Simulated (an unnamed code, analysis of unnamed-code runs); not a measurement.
**Does Te_P go to the (001) surface of SrCd2P2?**

Question: does neutral Te_P prefer the (001) surface of SrCd2P2 or the inside, and by how much? The same defect is put at one site in each of several layers from the top towards the middle of one slab. Model: a cell of 40 host atoms with 1 P taken out and 1 Te put in.

Calculated with the unnamed code; plane-wave PAW DFT, PBEsol; a slab with vacuum, neutral defects.

This is a report of a sequence of runs, with most program output left out.

## Step 1: The starting structure

The cell holds 40 atoms: 8 Sr, 16 Cd, 15 P and 1 Te. Cell: a = 8.719 Å, b = 8.719 Å, c = 26.000 Å, α = 90.0°, β = 90.0°, γ = 60.0°. It derives from SrCd2P2 (space group P-3m1), repeated 2×2×1. Vacuum lies along c. Nearest the centre at fractional (0.667, 0.166, 0.710): Te30 at 0.00 Å, Cd26 at 2.57 Å, Cd6 at 2.57 Å, Cd36 at 2.57 Å, Sr32 at 3.15 Å, Sr2 at 3.15 Å, Sr22 at 3.15 Å, P40 at 4.36 Å.

Coordinates:

```xyz
40
Lattice="8.7190 0.0000 0.0000 4.3595 7.5509 0.0000 0.0000 0.0000 26.0000" Properties=species:S:1:pos:R:3
Sr   -0.0021   -0.0028    9.4409
Sr    0.0005   -0.0054   16.5602
Cd    2.1776    1.2584    7.0434
Cd    4.3570    2.5147   12.0280
Cd    2.1787    1.2533   13.9739
Cd    4.3596    2.5137   18.9543
P     4.3568    2.5143    7.5438
P     2.1775    1.2537   11.2407
P     4.3573    2.5139   14.7645
P     2.1796    1.2560   18.4570
Sr    2.1761    3.7706    9.4434
Sr    2.1799    3.7731   16.5596
Cd    4.3592    5.0314    7.0459
Cd    6.5370    6.2868   12.0232
Cd    4.3599    5.0324   13.9723
Cd    6.5414    6.2910   18.9576
P     6.5374    6.2915    7.5479
P     4.3560    5.0301   11.2371
P     6.5388    6.2881   14.7632
P     4.3605    5.0312   18.4581
Sr    4.3566   -0.0029    9.4429
Sr    4.3581   -0.0047   16.5598
Cd    6.5357    1.2531    7.0488
Cd    8.7141    2.5104   12.0282
Cd    6.5359    1.2545   13.9766
Cd    8.7181    2.5144   18.9538
P     8.7160    2.5139    7.5487
P     6.5348    1.2552   11.2369
P     8.7177    2.5123   14.7636
Te    6.5391    1.2546   18.4535
Sr    6.5370    3.7712    9.4409
Sr    6.5383    3.7724   16.5614
Cd    8.7160    5.0313    7.0486
Cd   10.8951    6.2904   12.0269
Cd    8.7173    5.0290   13.9744
Cd   10.9013    6.2891   18.9584
P    10.8966    6.2880    7.5430
P     8.7156    5.0296   11.2390
P    10.8975    6.2880   14.7622
P     8.7200    5.0317   18.4563
```

The cell's shortest repeat is 8.7 Å.

## Step 2: The clean slab

The slab is cut stoichiometric, symmetric and without a dipole, at the in-plane lattice of the database's bulk structure, and all its atoms relax. Miller indices refer to pymatgen's conventional standard cell, whose axes can be ordered otherwise than in the space-group symbol.

The input, slab/input.yaml:

```yaml
crystal:
  lattice:
    - [4.359522, 0.0, 0.0]
    - [2.179761, 3.775457, 0.0]
    - [0.0, 0.0, 26.0]
  atoms:
    - { symbol: Sr, position: [0.0, 0.0, 0.3593936] }
    - { symbol: Sr, position: [0.0, 0.0, 0.6406064] }
    - { symbol: Cd, position: [0.3333333, 0.3333333, 0.2567147] }
    - { symbol: Cd, position: [0.6666667, 0.6666667, 0.4620725] }
    - { symbol: Cd, position: [0.3333333, 0.3333333, 0.5379275] }
    - { symbol: Cd, position: [0.6666667, 0.6666667, 0.7432853] }
    - { symbol: P, position: [0.6666667, 0.6666667, 0.2878741] }
    - { symbol: P, position: [0.3333333, 0.3333333, 0.4309131] }
    - { symbol: P, position: [0.6666667, 0.6666667, 0.5690869] }
    - { symbol: P, position: [0.3333333, 0.3333333, 0.7121259] }
basis:
  ecutwfc: 420
  xc_grid: 2
hamiltonian:
  xc: pbesol
kpoints:
  mp_grid: { grid: [4, 4, 1] }
scf:
  occupations: { method: fermi_dirac, width: 0.01 }
  max_iter: 100
relax:
  f_tol: 0.01
  max_steps: 100
  random_displacement: { amplitude: 0.03, seed: 8181 }
output:
  forces: true
  eigenvalues: true
```

Launch:

```sh
dft run input.yaml --threads 8 --pin off --max-ram 18841MiB --backend cpu --events-out ev --progress --plain --runs-dir out
```

Wall time 22 s (8 threads of Arm Neoverse V2, shared host); peak memory 1.3 GiB.

Relaxation path:

| step | energy less that of the first step (eV) | largest force component (eV/Å) |
| --- | --- | --- |
| 1 | 0.0000 | 0.9012 |
| 2 | -0.2283 | 0.1812 |
| 3 | -0.2706 | 0.0423 |
| 4 | -0.2719 | 0.0232 |
| 5 | -0.2720 | 0.0014 |

The atoms that moved most (Å, from the sites as typed, ahead of the random displacement, the mean shift of all atoms taken out):

| atom | dx | dy | dz | length |
| --- | --- | --- | --- | --- |
| Cd6 | 0.000 | 0.000 | -0.387 | 0.387 |
| Cd3 | 0.000 | 0.000 | 0.387 | 0.387 |
| Sr1 | 0.000 | 0.000 | 0.106 | 0.106 |
| Sr2 | 0.000 | 0.000 | -0.106 | 0.106 |
| P7 | 0.000 | 0.000 | 0.092 | 0.092 |
| P10 | 0.000 | 0.000 | -0.092 | 0.092 |
| P9 | 0.000 | 0.000 | -0.030 | 0.030 |
| P8 | 0.000 | 0.000 | 0.030 | 0.030 |

With the common shift taken out, atoms move by up to 0.39 Å from the bulk-cut sites, and by up to 0.39 Å along the normal.

On a dense mesh the slab's energy differs by 17 meV an atom, so the supercells take one more k-point along each vector.

## Step 3: Does the supercell reconstruct?

The clean supercell is relaxed from displaced atoms, since a reconstruction that only the larger cell allows would otherwise be counted to the defect.

The input, pristine.relax/input.yaml:

```yaml
crystal:
  lattice:
    - [8.719044, 0.0, 0.0]
    - [4.359522, 7.550914, 0.0]
    - [0.0, 0.0, 26.0]
  atoms:
    - { symbol: Sr, position: [1.781e-05, -0.00046279, 0.36352376] }
    - { symbol: Sr, position: [6.995e-05, -0.00047675, 0.63655185] }
    - { symbol: Cd, position: [0.16669172, 0.16620987, 0.27164287] }
    - { symbol: Cd, position: [0.33337301, 0.33287482, 0.46283704] }
[... 30 atom lines left out ...]
    - { symbol: Cd, position: [0.66671472, 0.66620621, 0.53723808] }
    - { symbol: Cd, position: [0.83340013, 0.83287658, 0.72843048] }
    - { symbol: P, position: [0.83335949, 0.83287869, 0.29146034] }
    - { symbol: P, position: [0.66669786, 0.66621481, 0.43211871] }
    - { symbol: P, position: [0.83338352, 0.83287233, 0.56795629] }
    - { symbol: P, position: [0.66673177, 0.66620784, 0.70861573] }
basis:
  ecutwfc: 420
  xc_grid: 2
hamiltonian:
  xc: pbesol
kpoints:
  mp_grid: { grid: [3, 3, 1] }
scf:
  occupations: { method: fermi_dirac, width: 0.01 }
  max_iter: 100
output:
  forces: true
relax:
  f_tol: 0.015
  max_steps: 80
  random_displacement: { amplitude: 0.05, seed: 8190 }
```

Run time: 2.5 min. Hardware: 8 threads; peak memory 9.2 GiB; 19 min of CPU time.

Atoms end at most 0.03 Å from the small cell's positions, so the small cell's structure is at least a local minimum.

## Step 4: The defect, layer by layer

Each layer's defect is relaxed from random displacements. Layer 1 is shown in full.

The input, layer1_M1.relax/input.yaml:

```yaml
crystal:
  lattice:
    - [8.719044, 0.0, 0.0]
    - [4.359522, 7.550914, 0.0]
    - [0.0, 0.0, 26.0]
  atoms:
    - { symbol: Sr, position: [-5.781e-05, -0.00036623, 0.3631113] }
    - { symbol: Sr, position: [0.00041193, -0.00071275, 0.63693064] }
    - { symbol: Cd, position: [0.16642845, 0.16665511, 0.27090114] }
    - { symbol: Cd, position: [0.33319545, 0.33302862, 0.46261485] }
    - { symbol: Cd, position: [0.16688869, 0.16598115, 0.53745813] }
    - { symbol: Cd, position: [0.33355532, 0.33290631, 0.72900983] }
    - { symbol: P, position: [0.33320252, 0.33297343, 0.29014434] }
    - { symbol: P, position: [0.16672698, 0.16603694, 0.43233293] }
[... 28 atom lines left out ...]
    - { symbol: P, position: [0.83337208, 0.83275319, 0.29011649] }
    - { symbol: P, position: [0.66655627, 0.66609623, 0.43227039] }
    - { symbol: P, position: [0.83347986, 0.83274303, 0.5677758] }
    - { symbol: P, position: [0.66692777, 0.6663651, 0.7098587] }
basis:
  ecutwfc: 420
  xc_grid: 2
hamiltonian:
  xc: pbesol
kpoints:
  mp_grid: { grid: [3, 3, 1] }
magnetization:
  spin_polarized: true
  initial_magnetization: 1
  spin_locking: { lock_magnetization: hard }
scf:
  occupations: { method: fermi_dirac, width: 0.01 }
  max_iter: 80
output:
  forces: true
relax:
  f_tol: 0.03
  max_steps: 90
  random_displacement: { amplitude: 0.05, seed: 8182 }
```

The job ended after 12 min (8 threads; peak memory 14 GiB; 1.6 h of CPU time).

Relaxation path:

| step | energy less that of the first step (eV) | largest force component (eV/Å) |
| --- | --- | --- |
| 1 | 0.0000 | 2.0095 |
| 2 | -1.0515 | 0.4141 |
| 3 | -1.2394 | 0.1313 |
| 4 | -1.2238 | 0.2433 |
| 5 | -1.2616 | 0.0571 |
| 6 | -1.2636 | 0.0290 |

Relaxation step 4 was tried and not accepted.

The atoms that moved most (Å, from the sites as typed, ahead of the random displacement, the mean shift of all atoms taken out):

| atom | dx | dy | dz | length |
| --- | --- | --- | --- | --- |
| Te30 | 0.000 | 0.000 | 0.495 | 0.495 |
| Cd36 | -0.003 | -0.290 | 0.037 | 0.292 |
| Cd6 | -0.250 | 0.144 | 0.041 | 0.292 |
| Cd26 | 0.250 | 0.143 | 0.042 | 0.291 |
| Sr12 | -0.001 | -0.001 | -0.142 | 0.142 |
| Sr32 | 0.000 | 0.034 | -0.066 | 0.075 |
| Sr22 | -0.029 | -0.016 | -0.065 | 0.073 |
| Sr2 | 0.028 | -0.016 | -0.065 | 0.073 |

The relaxed structure:

```xyz
40
Lattice="8.7190 0.0000 0.0000 4.3595 7.5509 0.0000 0.0000 0.0000 26.0000" Properties=species:S:1:pos:R:3
Sr   -0.0051    0.0055    9.4346
Sr    0.0260   -0.0130   16.4980
Cd    2.1749    1.2638    7.0469
Cd    4.3590    2.5196   12.0085
Cd    2.1756    1.2619   13.9564
Cd    4.1072    2.6667   18.9984
P     4.3543    2.5221    7.5456
P     2.1747    1.2645   11.2497
P     4.3663    2.5158   14.7582
P     2.1768    1.2135   18.4411
Sr    2.1749    3.7802    9.4362
Sr    2.1760    3.7803   16.4209
Cd    4.3543    5.0388    7.0471
Cd    6.5348    6.2973   12.0004
Cd    4.3568    5.0395   13.9557
Cd    6.5367    6.2985   18.9935
P     6.5344    6.2974    7.5447
P     4.3540    5.0386   11.2491
P     6.5356    6.2970   14.7499
P     4.4013    5.0646   18.4419
Sr    4.3548    0.0053    9.4347
Sr    4.3262   -0.0123   16.4979
Cd    6.5344    1.2634    7.0502
Cd    8.7094    2.5190   12.0087
Cd    6.5349    1.2636   13.9599
Cd    8.9654    2.6662   18.9985
P     8.7146    2.5223    7.5451
P     6.5342    1.2639   11.2379
P     8.7043    2.5155   14.7582
Te    6.5362    1.2627   18.9518
Sr    6.5345    3.7801    9.4349
Sr    6.5361    3.8151   16.4979
Cd    8.7143    5.0390    7.0469
Cd   10.8943    6.3033   12.0078
Cd    8.7144    5.0390   13.9558
Cd   10.8959    6.0075   18.9984
P    10.8938    6.2972    7.5463
P     8.7153    5.0382   11.2494
P    10.8950    6.3096   14.7577
P     8.6717    5.0646   18.4416
```

Neighbours of Te30 at the end:

| atom | distance (Å) |
| --- | --- |
| Cd6 | 2.806 |
| Cd26 | 2.806 |
| Cd36 | 2.807 |
| Sr2 | 3.539 |
| Sr22 | 3.540 |
| Sr32 | 3.541 |
| P40 | 4.389 |
| P20 | 4.389 |
| P10 | 4.389 |

All relaxations:

| layer | depth (Å) | moment (μB) | outcome | structures computed | largest displacement from the input (Å) | time |
| --- | --- | --- | --- | --- | --- | --- |
| 1 | 0.50 | 1 | converged | 6 | 0.50 | 12 min |
| 2 | 4.19 | 1 | converged | 5 | 0.28 | 9 min |

The relaxation ends 32 meV an atom lower than the displaced start, with a largest force component of 0.029 eV/Å.

## Step 5: Energies and states

Single points on the relaxed structures give the energies, all at one sampling, and show where the defect's states lie.

The input, layer1_M1.point.pbesol/input.yaml:

```yaml
crystal:
  lattice:
    - [8.719044, 0.0, 0.0]
    - [4.359522, 7.550914, 0.0]
    - [0.0, 0.0, 26.0]
  atoms:
    - { symbol: Sr, position: [-0.00095319, 0.00072794, 0.3628683] }
    - { symbol: Sr, position: [0.00384749, -0.00171964, 0.63453975] }
[... 3 atom lines left out ...]
    - { symbol: Cd, position: [0.29448612, 0.35315644, 0.73070914] }
[... 15 atom lines left out ...]
    - { symbol: Sr, position: [0.49699655, -0.00163186, 0.63453418] }
[... 3 atom lines left out ...]
    - { symbol: Cd, position: [0.85170762, 0.35310232, 0.73071165] }
[... 3 atom lines left out ...]
    - { symbol: Te, position: [0.66603051, 0.16722722, 0.7289167] }
[... 5 atom lines left out ...]
    - { symbol: Cd, position: [0.85186802, 0.79559505, 0.73070631] }
[... 3 atom lines left out ...]
    - { symbol: P, position: [0.65920598, 0.67072683, 0.70929223] }
basis:
  ecutwfc: 420
  xc_grid: 2
hamiltonian:
  xc: pbesol
kpoints:
  mp_grid: { grid: [3, 3, 1] }
magnetization:
  spin_polarized: true
  initial_magnetization: 1
  spin_locking: { lock_magnetization: hard }
scf:
  occupations: { method: fermi_dirac, width: 0.01 }
  max_iter: 100
output:
  forces: true
  eigenvalues: true
  eigenstates: { localisation: true }
  populations: true
  write_density: true
  write_potential: true
  volumetric_format: npy
checkpoint:
  write: "../layer1_M1.point.pbesol.run"
  compress: false
  write_wavefunctions: false
  write_every: 100000
```

Elapsed: 4.4 min, on 8 threads; peak memory 14 GiB.

States next to the filling edge at the first k-point, on the run's own zero (eigenstates.tsv). The participation number counts the atoms that a state is spread over, of 40; bands count from 0.

| spin | band | energy (eV) | occupation | participation | largest share on | share |
| --- | --- | --- | --- | --- | --- | --- |
| down | 239 | 2.695 | 1.00 | 21.8 | P38 | 0.08 |
| down | 240 | 2.698 | 1.00 | 24.1 | P28 | 0.08 |
| down | 241 | 3.047 | 1.00 | 20.3 | P39 | 0.08 |
| down | 242 | 3.047 | 1.00 | 20.3 | P9 | 0.08 |
| down | 243 | 3.438 | 1.00 | 14.9 | P17 | 0.11 |
| down | 244 | 3.438 | 1.00 | 14.9 | P17 | 0.11 |
| down | 245 | 4.126 | 0.00 | 27.0 | Cd6 | 0.07 |
| down | 246 | 4.286 | 0.00 | 18.1 | Cd14 | 0.09 |
| down | 247 | 4.511 | 0.00 | 20.3 | Sr12 | 0.07 |
| down | 248 | 4.653 | 0.00 | 26.8 | Cd3 | 0.05 |
| down | 249 | 4.694 | 0.00 | 25.0 | Sr32 | 0.07 |
| up | 245 | 4.072 | 1.00 | 25.7 | Cd16 | 0.07 |
| up | 246 | 4.247 | 1.00 | 18.3 | Cd14 | 0.09 |
| up | 247 | 4.426 | 1.00 | 20.1 | Cd16 | 0.08 |
| up | 248 | 4.608 | 1.00 | 27.9 | Cd13 | 0.05 |
| up | 249 | 4.623 | 1.00 | 23.7 | Sr32 | 0.08 |
| up | 250 | 4.624 | 1.00 | 23.7 | Sr22 | 0.07 |
| up | 251 | 4.774 | 0.00 | 26.0 | Cd23 | 0.08 |
| up | 252 | 4.794 | 0.00 | 24.9 | Cd33 | 0.08 |
| up | 253 | 4.794 | 0.00 | 25.0 | Cd13 | 0.09 |
| up | 254 | 5.041 | 0.00 | 30.0 | Cd16 | 0.08 |
| up | 255 | 5.077 | 0.00 | 16.2 | Cd16 | 0.19 |

Löwdin populations of the atoms near the centre, and their excess over far atoms of the same element, which can also hold differences between inequivalent host sites (the log counts sites from 0):

| atom | distance from the centre (Å) | electrons | excess |
| --- | --- | --- | --- |
| Te30 | 0.50 | 17.024 | - |
| Cd36 | 2.85 | 18.890 | 0.027 |
| Cd26 | 2.86 | 18.890 | 0.027 |
| Cd6 | 2.86 | 18.890 | 0.027 |
| Sr2 | 3.21 | 8.482 | -0.003 |
| Sr22 | 3.21 | 8.482 | -0.003 |
| Sr32 | 3.22 | 8.483 | -0.003 |
| P20 | 4.35 | 6.486 | -0.030 |

The atoms' spheres hold 0.37 of the 1 μB, none over 0.03 μB.

Spin density in the ca plane at fractional y = 0.166, through the centre, with atoms of Cd and P and Te within 0.45 Å of it.

Ten even steps from '0' (-0.12 × 1e-2 e/Å³) to '9' (1.37 × 1e-2 e/Å³), each cell a mean:
```
00111111111111111111222211111000000000000000
01111111111112211112222221111000000000000000
01111111111112211112222221111000000000000000
00011111111112211111111111110000000000000000
00000000111112221111110000000000000000000000
00111111111112222211111111110000000000000000
11111221111321222211111100111000000000000000
11111332111541222211111100111000000000000000
01111221111221222211111111111000000000000000
00111111111112222211110011110000000000000000
00000000011112221111110000000000000000000000
00111111111112211111111111110000000000000000
01111111111112211112222221111000000000000000
01111111111112211112222221111000000000000000
00111111111111111111122211111000000000000000
00000000001111111111111111100000000000000000
00011111011112221111001122110000000000000000
01111321111211222111001246311000000000000000
11111442101431222111000149521000000000000000
11111442101331222111001149521000000000000000
01111221111112222111001245311000000000000000
00001110011112221111001121110000000000000000
00001100001111111111111111100000000000000000
```
Columns run along c (16.0 Å, from fractional 0.38 to 1.00 of the cell), rows up along a (8.7 Å). Atoms in or near the plane, at fractional coordinates: Cd at (0.54, 0.17), P at (0.43, 0.17), P at (0.71, 0.17), Cd at (0.54, 0.67), P at (0.43, 0.67), Te at (0.73, 0.67).

Electrostatic potential energy in the ca plane at fractional y = 0.166, through the centre, with atoms of Cd and P and Te within 0.45 Å of it. With pseudopotentials it is smooth inside the atoms' cores, unlike the true potential.

Ten even steps from '0' (-33 eV) to '9' (8 eV), each cell a mean:
```
88999989999999998888899999999999999999999999
88999888999999988878899999999999999999999999
88999889999999998888899999999999999999999999
89999999999999999888999988999999999999999999
99888899987778999999998766789999999999999999
98633589864346899999997556469999999999999999
97200068742124799999985699758999999999999999
97100058731013799999985799847999999999999999
98300168842124799999985599658999999999999999
98743689875447899999997545479999999999999999
99988899998788999999999877899999999999999999
89999999999999999888899999999999999999999999
88999889999999998878899999999999999999999999
88999888999999988878899999999999999999999999
89999999999999998888899999999999999999999999
99998999998889999989999889999999999999999999
99866789976567999999987568999999999999999999
98410278853225899999972004899999999999999999
97100058731013799999840001799999999999999999
97100058741013799999950002799999999999999999
98510379853235899999973015899999999999999999
99877899986668999999998778999999999999999999
99999999999899999888999999999999999999999999
```
Columns run along c (16.0 Å, from fractional 0.38 to 1.00 of the cell; values clipped at the 3rd and 97th percentile), rows up along a (8.7 Å). Atoms in or near the plane, at fractional coordinates: Cd at (0.54, 0.17), P at (0.43, 0.17), P at (0.71, 0.17), Cd at (0.54, 0.67), P at (0.43, 0.67), Te at (0.73, 0.67).

Valence density in the ca plane at fractional y = 0.166, through the centre, with atoms of Cd and P and Te within 0.45 Å of it. It is the smooth field of the valence electrons, not physical close to the nuclei.

Values in e/Å³, 12 rows by 16 columns, each cell a mean:
```
 0  0  0  0  0  0  0  0  0  0  0  0  0  0  0  0
 0  0  0  0  0  0  0  0  0  0  0  0  0  0  0  0
 0  0  0  0  1  0  0  0  0  1  0  0  0  0  0  0
 0  0  0  4 11  0  0  0  4  7  0  0  0  0  0  0
 0  1  0  3  7  0  0  0  2  4  0  0  0  0  0  0
 0  0  0  0  0  0  0  0  0  0  0  0  0  0  0  0
 0  0  0  0  0  0  0  0  0  0  0  0  0  0  0  0
 0  0  0  0  0  0  0  0  0  0  0  0  0  0  0  0
 0  0  0  0  1  0  0  0  0  0  0  0  0  0  0  0
 0  0  0  4 11  0  0  0  0  0  0  0  0  0  0  0
 0  1  0  3  7  0  0  0  1  0  0  0  0  0  0  0
 0  0  0  0  0  0  0  0  0  0  0  0  0  0  0  0
```
Columns run along c (16.0 Å, from fractional 0.38 to 1.00 of the cell), rows up along a (8.7 Å). Atoms in or near the plane, at fractional coordinates: Cd at (0.54, 0.17), P at (0.43, 0.17), P at (0.71, 0.17), Cd at (0.54, 0.67), P at (0.43, 0.67), Te at (0.73, 0.67).

Against the clean slab and P (black phosphorus) and Te (trigonal tellurium):

| layer | depth (Å) | total moment (μB) | formation energy (eV) | against the deepest layer (eV) |
| --- | --- | --- | --- | --- |
| 1 | 0.50 | 1 | 0.21 | -0.39 |
| 2 | 4.19 | 1 | 0.60 | 0.00 |

## Step 6: Summary of results

```json
{"highest less deepest of the layers obtained (PBEsol)": "-0.39 eV", "layer of the lowest energy (PBEsol)": "1"}
```

In words: Under PBEsol Te_P is 0.39 eV lower in layer 1 than in layer 2, 4.2 Å down, so it segregates to the surface. At 600 K the Boltzmann factor between the best layer and the deepest is about 1951 a site, entropy of vibration left out. In layer 1 and 2 the held moment leaves filled levels above empty ones of the other spin, so that state is a constrained one and its energy an upper bound. The clean slab's gap at this sampling is 0.74 eV. Limits: neutral states alone; one site a layer, which need not be the same crystallographic site in every layer, at most four layers; one defect on one side of the slab, 8.7 Å from its images and with no dipole correction; the deepest layer of so thin a slab is not yet bulk, and the thickness was not varied; the in-plane lattice is the database's, not relaxed here; no adsorbates, no temperature.

[Logs are printed without paths, hosts, clocks, repeated set-up lines and the standing remarks that a program may print on its own settings, such as how far it seeks lower states.]

[Hosts, paths, dates, database ids (printed as entryN), source tags and the programs' standing remarks are cut or masked in the printed files.]

[Maps of the electrostatic potential energy from the unnamed code leave out the sawtooth potential of an applied field or a dipole correction, so their vacuum need not be flat.]
